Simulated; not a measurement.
**Sensitivity of the G0W0 gap of SnPHO3 (Cc)**

Aim: change settings of a G0W0 run on SnPHO3 (Cc) and see what moves.

Main program and level: unnamed code; G0W0 on PBE, plane waves, PAW; PAW set soft_1.

### Step 1. The starting structure

The structure is monoclinic, space group Cc (No. 9). Conventional cell: a = 7.076 Å, b = 12.347 Å, c = 4.682 Å, α = 90.00°, β = 120.93°, γ = 90.00°. Nearest to Sn lie 3 O at 2.17 to 2.24 Å. H has 1 P at 1.41 Å nearest. Nearest to P lie 1 H at 1.41 Å and 3 O at 1.54 to 1.55 Å. Nearest to O lie 1 P at 1.54 Å and 1 Sn at 2.24 Å. O has 1 P at 1.54 Å and 1 Sn at 2.17 Å nearest. Nearest to O lie 1 P at 1.55 Å and 1 Sn at 2.19 Å. Farther neighbours and most contacts between anions are not listed.

Geometry: measured cell, ions relaxed with PBE. The runs that relaxed it are not among those shown.

### Step 2. The base run: 2×2×4 mesh, 398 empty bands, screening to 100 eV, PAW set soft_1 files

Now the one-shot GW correction: screening in the RPA, then the self-energy of the levels asked for. This step takes PAW set soft_1 files.

input.yaml

```yaml
crystal:
  lattice:
    - [3.53785, -6.1734, 0.0]
    - [3.53785, 6.1734, 0.0]
    - [-2.4064519505, 0.0, 4.0161146174]
  atoms:
    - { symbol: Sn, position: [0.0346348397, 0.7576168482, 0.9413116492] }
    - { symbol: Sn, position: [0.7576168482, 0.0346348397, 0.4413116492] }
    - { symbol: H, position: [0.4125363365, 0.3019608886, 0.896928282] }
    - { symbol: H, position: [0.3019608886, 0.4125363365, 0.396928282] }
    - { symbol: P, position: [0.6386177545, 0.3656956079, 0.108934328] }
    - { symbol: P, position: [0.3656956079, 0.6386177545, 0.608934328] }
    - { symbol: O, position: [0.762687513, 0.6070401173, 0.4190579079] }
    - { symbol: O, position: [0.6070401173, 0.762687513, 0.9190579079] }
    - { symbol: O, position: [0.5656347291, 0.1431609431, 0.173991049] }
    - { symbol: O, position: [0.1431609431, 0.5656347291, 0.673991049] }
    - { symbol: O, position: [0.7922713772, 0.3988630448, 0.916646784] }
    - { symbol: O, position: [0.3988630448, 0.7922713772, 0.416646784] }
kpoints:
  mp_grid: { grid: [2, 2, 4] }
hamiltonian:
  xc: pbe
  pseudopotentials: { kind: paw, paw: { folder: soft_1 } }
scf:
  occupations: { method: fixed }
gw:
  n_empty_bands: 398
  ecut_chi: 100
  qp_bands: [v4, c4]
  qp_kpoints: band_edges
  screening: { model: contour_deformation }
```

Started as:

```
$ dft run input.yaml --threads 2 --pin off --max-ram 92160MiB --backend cuda --events-out ev --progress --plain --runs-dir out --devices 1 --max-vram 13GiB
```

Numbers of over 12 decimals in the logs are rounded to 6 here.

What it wrote:

```text
GPUs: using 1 of 1 available (devices: 1).
Engine: dft, x86_64-unknown-linux-gnu
Pseudopotentials: kind: paw
Pseudopotential: Sn, paw, valence charge 14, recommended cutoff 420 eV (normal), soft_1/Sn.paw
Pseudopotential: H, paw, valence charge 1, recommended cutoff 420 eV (normal), soft_1/H.paw
Pseudopotential: P, paw, valence charge 5, recommended cutoff 420 eV (normal), soft_1/P.paw
Pseudopotential: O, paw, valence charge 6, recommended cutoff 420 eV (normal), soft_1/O.paw
Functional definition: PBE
  parameter kappa = 0.804
  parameter beta = 0.066725
  exchange = pbe_x(kappa = kappa, mu = beta*pi^2/3)
  correlation = pbe_c(beta = beta)
device memory: the entry about to start is reckoned to put 2.1 GiB on a device that reports 60.9 GiB free (of which the cap on the GPU budget leaves the run 13.0 GiB)
GPU FFT provider: cuFFT
GPU libraries: cuBLAS 13.8.2, cuFFT 12.4.0, cuSOLVER 12.3.4
Crystal: 12 atoms, lattice volume = 175.428 Å³
Basis set: ecut = 420 eV, 3423 PW (Γ)
Bands: 50, of which v1, the nominal top of the filled ones, is band 38 counted from 1 (37 counted from 0)
Symmetry: 2 space group operations
Space group: Cc (ITA 9), of the structure as read, at distance tolerance 5.6e-5 Å
k-points: 9 of 16 (time reversal used)
Non-local potential: Sn, projectors of the file, l = 0: 2, l = 1: 2, l = 2: 2, l = 3: 1
Non-local potential: H, projectors of the file, l = 0: 2, l = 1: 1
Non-local potential: P, projectors of the file, l = 0: 2, l = 1: 2, l = 2: 1
Non-local potential: O, projectors of the file, l = 0: 2, l = 1: 2, l = 2: 1
PAW form: soft (Blöchl's): semilocal exchange-correlation on the pseudo side does not see the compensation charge
PAW one-centre angular grid: Sn, 590 points (default); XC on 64 Gauss nodes
PAW one-centre angular grid: H, 110 points (default); XC on 64 Gauss nodes
PAW one-centre angular grid: P, 110 points (default); XC on 64 Gauss nodes
PAW one-centre angular grid: O, 110 points (default); XC on 64 Gauss nodes
Initial density: superposition of atomic densities (chi_scale 0.1, normalization cell, long waves kept (reshape's long-wave potential 0.29 eV rms))
Initial wavefunctions: pseudopotential atomic-orbital guess
GPU buffer pool allocated for 73728 grid points (all kernels)
GPU transforms: local potential and band sums: pruned to the plane-wave sphere, on 48×48×32
Functional: x = pbe(κ = 0.804, μ = 0.219515), c = pbe(β = 0.066725)
SCF iter   1: F=—  HF=-17002.346185 eV  |F-HF|=—  |Δ(HF+E_count)|=         —  Δρ=7.79e-2  dr2=9.51e0  ethr=3.10e-3  ⟨swp⟩=5.0  Hψ=1792  notcnv=0  defer=78
preconditioner: auto → Resta (q_TF=auto, 2.373 Å⁻¹)  ε∞=2.9  [insulator: Δε(μ)=3.884 eV  Ē_g=17.947 eV  n_scr=42 (ndim 8)  ℏωp=24.4 eV  f_vac=0.044  ε∞_Penn≈2.9]
[...]
NSCF: frozen V_eff on 1 k-points
device memory: the entry about to start is reckoned to put 0.8 GiB on a device that reports 57.6 GiB free (of which the cap on the GPU budget leaves the run 13.0 GiB)
NSCF: frozen V_eff on 1 k-points
SCF converged after 11 iterations
Free energy (F): -16999.564067 eV
Harris-Foulkes:  -16999.564067 eV  (|F-HF|=4.89e-9)
Internal energy: -16999.564067 eV  (E = F + TS)
E sigma→0 (E₀):  -16999.564067 eV
Fermi energy:    4.551416 eV
--- Per-component energies (eV) ---
  E_band       = -466.078454
  E_kinetic    = 1532.912107
  E_local      = -6093.872515  (includes V_loc(G=0)·N_el)
  E_nonlocal   = 665.668801
  E_hartree    = 2604.420075
  E_xc         = -848.729457
  E_vxc        = -857.810431  (∫ρ·V_xc dr)
  E_paw        = -10831.572988  (= ΣΔE_a)
  E_vpaw       = -921.822138  (= ΣTr[D̂ρ^β])
  E_aug_tail   = 0.003085  (compensation charges beyond the density's cutoff)
  E_ewald      = -4028.393175
  E_smearing   = -0.000000  (= −TS)
  E_closure    = 0.000000  (closes the sum)
  Σ components = -16999.564067   (vs F -16999.564067, Δ=0.00e0)
--- Band table (eV; the first three rows and the last of 9) ---
  k-point 0: bands = [... 34 lower, 2.7989, 2.8935, 3.7145, 4.5514, 8.3251, 9.5656, 9.6377, 9.8452, ... 8 higher]
  k-point 1: bands = [... 34 lower, 2.7632, 3.1447, 3.5445, 4.2663, 8.3206, 8.9760, 9.6202, 10.2104, ... 8 higher]
  k-point 2: bands = [... 34 lower, 3.1615, 3.1615, 3.7258, 3.7258, 8.1476, 8.1476, 10.0584, 10.0584, ... 8 higher]
  k-point 8: bands = [... 34 lower, 3.1697, 3.1697, 3.7717, 3.7717, 8.2024, 8.2024, 9.5552, 9.5552, ... 8 higher]
--- G₀W₀: contour deformation, 6 samples at zero and on the imaginary axis and 1 off it, 16 q-points, 398 empty bands' worth ---
  eigenvalues of the whole cell's RPA ε∞ on this k-mesh (on a slab, of 1 + 4πα/V) = 3.2867, 3.4093, 3.4594; static W/v taken at q = 0 is 0.294675
  gw.qp_kpoints: band_edges: 9 of 9 stored k-points solved, in 1 pass; an edge of the gap read off the rows below is read off those points alone
    ik  band        ε_KS         Σx   Σc(E_QP)       V_xc       Z   E_QP_lin       E_QP  E_QP is
     0    35      2.7989   -24.4958     4.2890   -19.1733  0.7608     1.7480     1.7655  root
     0    36      2.8935   -25.5053     4.7358   -19.7891  0.7517     1.8965     1.9132  root
     0    37      3.7145   -21.8878     3.0041   -17.8594  0.7789     2.6759     2.6903  root
     0    38      4.5514   -20.5090     2.0400   -17.5610  0.7909     3.6344     3.6435  root
     0    39      8.3251    -7.6778    -3.5273   -11.9599  0.8213     9.0861     9.0799  root
     0    40      9.5656    -9.4009    -3.6303   -13.9841  0.8060    10.5301    10.5185  root
     0    41      9.6377    -7.0314    -3.8335   -11.6809  0.8143    10.4625    10.4537  root
     0    42      9.8452    -8.6485    -3.7476   -13.3347  0.8058    10.7958    10.7838  root
[...]
8    39      8.2024    -7.5587    -3.3192   -11.5546  0.8205     8.8839     8.8790  root
     8    40      8.2024    -7.5587    -3.3192   -11.5546  0.8205     8.8839     8.8790  root
     8    41      9.5552    -8.3409    -3.7219   -12.9724  0.8114    10.4754    10.4648  root
     8    42      9.5552    -8.3409    -3.7219   -12.9724  0.8114    10.4754    10.4648  root
```

It took 16 s on 1 × NVIDIA H100 80GB HBM3 (shared by 6 runs) with 2 threads of AMD EPYC 7R13 (Zen 3), shared host; peak memory 1.5 GiB; 18 s of CPU time.

Numbers from this step:

| Property | Result |
| --- | --- |
| bands summed | 436 |
| RPA ε∞ on this mesh (eigenvalues) | 3.287, 3.409, 3.459 |
| plane waves in the screening matrix | 389 |
| q-points in the mesh | 16 |
| G0W0 gap on the mesh | 5.188 eV |
| k of the valence top | 0, 0, 0 |
| k of the conduction bottom | 0, 0, -0.5 |
| starting gap on the mesh | 3.596 eV |
| Z at the valence top | 0.7909 |
| Z at the conduction bottom | 0.8193 |
| least direct G0W0 gap on the computed points | 5.436 eV |

The gap on the mesh goes from 3.60 eV to 5.19 eV, a correction of +1.59 eV. Between the two edge states, bare exchange in place of the xc potential would open the gap by 6.96 eV, and correlation takes back 5.37 eV.

### Step 3. Variant: guard bands

input.yaml, as its differences from that of step 2:

```diff
@@ -26,4 +26,4 @@
 gw:
-  n_empty_bands: 398
-  ecut_chi: 100
+  n_empty_bands: 285
+  ecut_chi: 80
   qp_bands: [v4, c4]
@@ -31 +31,2 @@
   screening: { model: contour_deformation }
+  n_guard_bands: 12
```

What it wrote:

```text
GPUs: using 1 of 1 available (devices: 1).
[...]
GPU FFT provider: cuFFT
GPU libraries: cuBLAS 13.8.2, cuFFT 12.4.0, cuSOLVER 12.3.4
Crystal: 12 atoms, lattice volume = 175.428 Å³
Basis set: ecut = 420 eV, 3423 PW (Γ)
Bands: 50, of which v1, the nominal top of the filled ones, is band 38 counted from 1 (37 counted from 0)
[... 1 set-up line as in the run before ...]
[...]
k-points: 9 of 16 (time reversal used)
[...]
GPU buffer pool allocated for 73728 grid points (all kernels)
[...]
SCF iter   1: F=—  HF=-17002.346185 eV  |F-HF|=—  |Δ(HF+E_count)|=         —  Δρ=7.79e-2  dr2=9.51e0  ethr=3.10e-3  ⟨swp⟩=5.0  Hψ=1792  notcnv=0  defer=78
[...]
SCF iter  11: F=-16999.564067 eV  HF=-16999.564067 eV  |F-HF|=4.89e-9  |Δ(HF+E_count)|=   1.71e-8  Δρ=1.84e-6  dr2=6.44e-9  ethr=1.32e-10  ⟨swp⟩=1.8  Hψ=1068  notcnv=0
SCF 1 converged in 11 iterations: F = -16999.564067 eV  dr2 = 6.44e-9
[...]
0    35      2.7989   -24.4958     4.3900   -19.1733  0.7628     1.8523     1.8664  root
     0    36      2.8935   -25.5053     4.8225   -19.7891  0.7537     1.9861     1.9998  root
     0    37      3.7145   -21.8878     3.1064   -17.8594  0.7807     2.7810     2.7925  root
     0    38      4.5514   -20.5090     2.1463   -17.5610  0.7924     3.7427     3.7497  root
     0    39      8.3251    -7.6778    -3.4695   -11.9599  0.8221     9.1450     9.1377  root
     0    40      9.5656    -9.4009    -3.5527   -13.9841  0.8070    10.6098    10.5961  root
     0    41      9.6377    -7.0314    -3.7615   -11.6809  0.8147    10.5363    10.5258  root
     0    42      9.8452    -8.6485    -3.6673   -13.3347  0.8067    10.8784    10.8640  root
[...]
8    39      8.2024    -7.5587    -3.2623   -11.5546  0.8213     8.9417     8.9360  root
     8    40      8.2024    -7.5587    -3.2623   -11.5546  0.8213     8.9417     8.9360  root
     8    41      9.5552    -8.3409    -3.6509   -12.9724  0.8123    10.5483    10.5358  root
     8    42      9.5552    -8.3409    -3.6509   -12.9724  0.8123    10.5483    10.5358  root
[key lines of the parts left out:]
SCF converged after 11 iterations
Free energy (F): -16999.564067 eV
Fermi energy:    4.551416 eV
```

The job ended after 15 s (1 × NVIDIA H100 80GB HBM3 (shared by 6 runs) with 2 threads; peak memory 1.4 GiB).

The G0W0 gap on the mesh is 5.142 eV.

Against the base:

| setting | base | variant |
| --- | --- | --- |
| empty bands | 398 | 285 |
| screening cutoff (eV) | 100 | 80 |
| n guard bands | - | 12 |

| quantity | variant | base |
| --- | --- | --- |
| starting gap on the mesh | 3.596 | 3.596 |
| G0W0 gap on the mesh | 5.142 | 5.188 |
| least direct G0W0 gap on the computed points | 5.388 | 5.436 |
| Z at the valence top | 0.792 | 0.791 |
| Z at the conduction bottom | 0.820 | 0.819 |

### Step 4. Variant: larger pair-density box

input.yaml, as its differences from that of step 3:

```diff
@@ -26,4 +26,4 @@
 gw:
-  n_empty_bands: 285
-  ecut_chi: 80
+  n_empty_bands: 398
+  ecut_chi: 100
   qp_bands: [v4, c4]
@@ -31,2 +31,2 @@
   screening: { model: contour_deformation }
-  n_guard_bands: 12
+  ecutfock_ratio: 2
```

What it wrote:

```text
GPUs: using 1 of 1 available (devices: 1).
[...]
GPU FFT provider: cuFFT
GPU libraries: cuBLAS 13.8.2, cuFFT 12.4.0, cuSOLVER 12.3.4
Crystal: 12 atoms, lattice volume = 175.428 Å³
Basis set: ecut = 420 eV, 3423 PW (Γ)
Bands: 50, of which v1, the nominal top of the filled ones, is band 38 counted from 1 (37 counted from 0)
[... 1 set-up line as in the run before ...]
[...]
k-points: 9 of 16 (time reversal used)
[...]
GPU buffer pool allocated for 73728 grid points (all kernels)
[...]
SCF iter   1: F=—  HF=-17002.346185 eV  |F-HF|=—  |Δ(HF+E_count)|=         —  Δρ=7.79e-2  dr2=9.51e0  ethr=3.10e-3  ⟨swp⟩=5.0  Hψ=1792  notcnv=0  defer=78
[...]
SCF iter  11: F=-16999.564067 eV  HF=-16999.564067 eV  |F-HF|=4.89e-9  |Δ(HF+E_count)|=   1.71e-8  Δρ=1.84e-6  dr2=6.44e-9  ethr=1.32e-10  ⟨swp⟩=1.8  Hψ=1068  notcnv=0
SCF 1 converged in 11 iterations: F = -16999.564067 eV  dr2 = 6.44e-9
[...]
0    35      2.7989   -24.4958     4.2890   -19.1733  0.7608     1.7480     1.7655  root
     0    36      2.8935   -25.5053     4.7358   -19.7891  0.7517     1.8965     1.9132  root
     0    37      3.7145   -21.8878     3.0041   -17.8594  0.7789     2.6759     2.6903  root
     0    38      4.5514   -20.5090     2.0400   -17.5610  0.7909     3.6344     3.6435  root
     0    39      8.3251    -7.6778    -3.5273   -11.9599  0.8213     9.0861     9.0799  root
     0    40      9.5656    -9.4009    -3.6303   -13.9841  0.8060    10.5301    10.5185  root
     0    41      9.6377    -7.0314    -3.8335   -11.6809  0.8143    10.4625    10.4537  root
     0    42      9.8452    -8.6485    -3.7476   -13.3347  0.8058    10.7958    10.7838  root
[...]
8    39      8.2024    -7.5587    -3.3192   -11.5546  0.8205     8.8839     8.8790  root
     8    40      8.2024    -7.5587    -3.3192   -11.5546  0.8205     8.8839     8.8790  root
     8    41      9.5552    -8.3409    -3.7219   -12.9724  0.8114    10.4754    10.4648  root
     8    42      9.5552    -8.3409    -3.7219   -12.9724  0.8114    10.4754    10.4648  root
[key lines of the parts left out:]
SCF converged after 11 iterations
Free energy (F): -16999.564067 eV
Fermi energy:    4.551416 eV
```

Run time: 19 s. Hardware: 1 × NVIDIA H100 80GB HBM3 (shared by 6 runs) with 2 threads; peak memory 1.5 GiB.

The G0W0 gap on the mesh is 5.188 eV.

Against the base:

| setting | base | variant |
| --- | --- | --- |
| ecutfock ratio | - | 2 |

| quantity | variant | base |
| --- | --- | --- |
| starting gap on the mesh | 3.596 | 3.596 |
| G0W0 gap on the mesh | 5.188 | 5.188 |
| least direct G0W0 gap on the computed points | 5.436 | 5.436 |
| Z at the valence top | 0.791 | 0.791 |
| Z at the conduction bottom | 0.819 | 0.819 |

### Step 5. Variant: wider window of levels

input.yaml, as its differences from that of step 4:

```diff
@@ -28,5 +28,4 @@
   ecut_chi: 100
-  qp_bands: [v4, c4]
-  qp_kpoints: band_edges
+  qp_bands: [v8, c4]
+  qp_kpoints: [[0, 0, 0]]
   screening: { model: contour_deformation }
-  ecutfock_ratio: 2
```

What it wrote:

```text
GPUs: using 1 of 1 available (devices: 1).
[...]
GPU FFT provider: cuFFT
GPU libraries: cuBLAS 13.8.2, cuFFT 12.4.0, cuSOLVER 12.3.4
Crystal: 12 atoms, lattice volume = 175.428 Å³
Basis set: ecut = 420 eV, 3423 PW (Γ)
Bands: 50, of which v1, the nominal top of the filled ones, is band 38 counted from 1 (37 counted from 0)
[... 1 set-up line as in the run before ...]
[...]
k-points: 9 of 16 (time reversal used)
[...]
GPU buffer pool allocated for 73728 grid points (all kernels)
[...]
SCF iter   1: F=—  HF=-17002.346185 eV  |F-HF|=—  |Δ(HF+E_count)|=         —  Δρ=7.79e-2  dr2=9.51e0  ethr=3.10e-3  ⟨swp⟩=5.0  Hψ=1792  notcnv=0  defer=78
[...]
SCF iter  11: F=-16999.564067 eV  HF=-16999.564067 eV  |F-HF|=4.89e-9  |Δ(HF+E_count)|=   1.71e-8  Δρ=1.84e-6  dr2=6.44e-9  ethr=1.32e-10  ⟨swp⟩=1.8  Hψ=1068  notcnv=0
SCF 1 converged in 11 iterations: F = -16999.564067 eV  dr2 = 6.44e-9
[...]
0    31      2.0969   -25.1069     4.6861   -19.4104  0.7485     1.0671     1.0865  root
     0    32      2.3661   -24.9533     4.7837   -19.1020  0.7472     1.2763     1.2985  root
     0    33      2.5261   -24.5373     4.4897   -19.0052  0.7550     1.4643     1.4837  root
     0    34      2.5301   -25.0541     4.6621   -19.3397  0.7539     1.4583     1.4779  root
     0    35      2.7989   -24.4958     4.2890   -19.1733  0.7608     1.7480     1.7655  root
     0    36      2.8935   -25.5053     4.7358   -19.7891  0.7517     1.8965     1.9132  root
     0    37      3.7145   -21.8878     3.0041   -17.8594  0.7789     2.6759     2.6903  root
     0    38      4.5514   -20.5090     2.0400   -17.5610  0.7909     3.6344     3.6435  root
     0    39      8.3251    -7.6778    -3.5273   -11.9599  0.8213     9.0861     9.0799  root
     0    40      9.5656    -9.4009    -3.6303   -13.9841  0.8060    10.5301    10.5185  root
     0    41      9.6377    -7.0314    -3.8335   -11.6809  0.8143    10.4625    10.4537  root
     0    42      9.8452    -8.6485    -3.7476   -13.3347  0.8058    10.7958    10.7838  root
[key lines of the parts left out:]
SCF converged after 11 iterations
Free energy (F): -16999.564067 eV
Fermi energy:    4.551416 eV
```

Wall time 15 s (1 × NVIDIA H100 80GB HBM3 (shared by 6 runs) with 2 threads); peak memory 1.4 GiB; 17 s of CPU time.

Absolute levels on the run's own zero. QP, by row:

| k index | band | KS (eV) | Sigma_x (eV) | Sigma_c (eV) | Vxc (eV) | Z | QP linearised (eV) | QP (eV) | source | doubts |
| --- | --- | --- | --- | --- | --- | --- | --- | --- | --- | --- |
| 0 | 31 | 2.097 | -25.11 | 4.686 | -19.41 | 0.7485 | 1.067 | 1.087 | root |  |
| 0 | 32 | 2.366 | -24.95 | 4.784 | -19.1 | 0.7472 | 1.276 | 1.298 | root |  |
| 0 | 33 | 2.526 | -24.54 | 4.49 | -19.01 | 0.755 | 1.464 | 1.484 | root |  |
| 0 | 34 | 2.53 | -25.05 | 4.662 | -19.34 | 0.7539 | 1.458 | 1.478 | root |  |
| 0 | 35 | 2.799 | -24.5 | 4.289 | -19.17 | 0.7608 | 1.748 | 1.766 | root |  |
| 0 | 36 | 2.893 | -25.51 | 4.736 | -19.79 | 0.7517 | 1.897 | 1.913 | root |  |
| 0 | 37 | 3.715 | -21.89 | 3.004 | -17.86 | 0.7789 | 2.676 | 2.69 | root |  |
| 0 | 38 | 4.551 | -20.51 | 2.04 | -17.56 | 0.7909 | 3.634 | 3.643 | root |  |
| 0 | 39 | 8.325 | -7.678 | -3.527 | -11.96 | 0.8213 | 9.086 | 9.08 | root |  |
| 0 | 40 | 9.566 | -9.401 | -3.63 | -13.98 | 0.806 | 10.53 | 10.52 | root |  |
| 0 | 41 | 9.638 | -7.031 | -3.833 | -11.68 | 0.8143 | 10.46 | 10.45 | root |  |
| 0 | 42 | 9.845 | -8.649 | -3.748 | -13.33 | 0.8058 | 10.8 | 10.78 | root |  |

Against the base:

| setting | base | variant |
| --- | --- | --- |
| levels asked | v4 to c4 | v8 to c4 |
| points asked | band edges | [[0, 0, 0]] |

### Step 6. Results

```yaml
base: 5.19 eV, 16 s
guard_bands: 5.14 eV, 15 s
larger_pair_density_box: 5.19 eV, 19 s
wider_window_of_levels: direct gap at the listed points 5.44 eV, 15 s
```

**Reading.** Guard bands: the gap moves by −0.05 eV. The variant differs from the base in empty bands, screening cutoff and n guard bands together, so the change can't be laid to one of them. Larger pair-density box: the gap moves by +0.00 eV. Wider window of levels: only the listed points were computed; the least direct gap there is 5.44 eV, with levels asked and points asked changed against the base. All runs here use a coarse mesh and modest cutoffs; they test settings and are not final values. The 2×2×4 mesh is coarse for this cell (its supercell is 14 Å along the shortest edge). The RPA ε∞ on it, from the PBE start, is 3.29, 3.41 and 3.46; such meshes misread the long-range screening, most where the gap is narrow. The many-body steps are scalar-relativistic: spin-orbit coupling is not in them.

[Paths, hosts, dates, memory and timing lines, banners, echoed tables and standing remarks are left out of the program output.]

[Logs are printed without paths, hosts, clocks, repeated set-up lines and the standing remarks that a program may print on its own settings, such as how far it seeks lower states.]

[Runs of the session that timed out or met a known fault of the program may be left out.]

[Cells called generated may have been cut or substituted from an entry of the Crystallography Open Database or the Materials Project.]

[Hosts, paths, dates, database ids (printed as entryN), source tags and the programs' standing remarks are cut or masked in the printed files.]
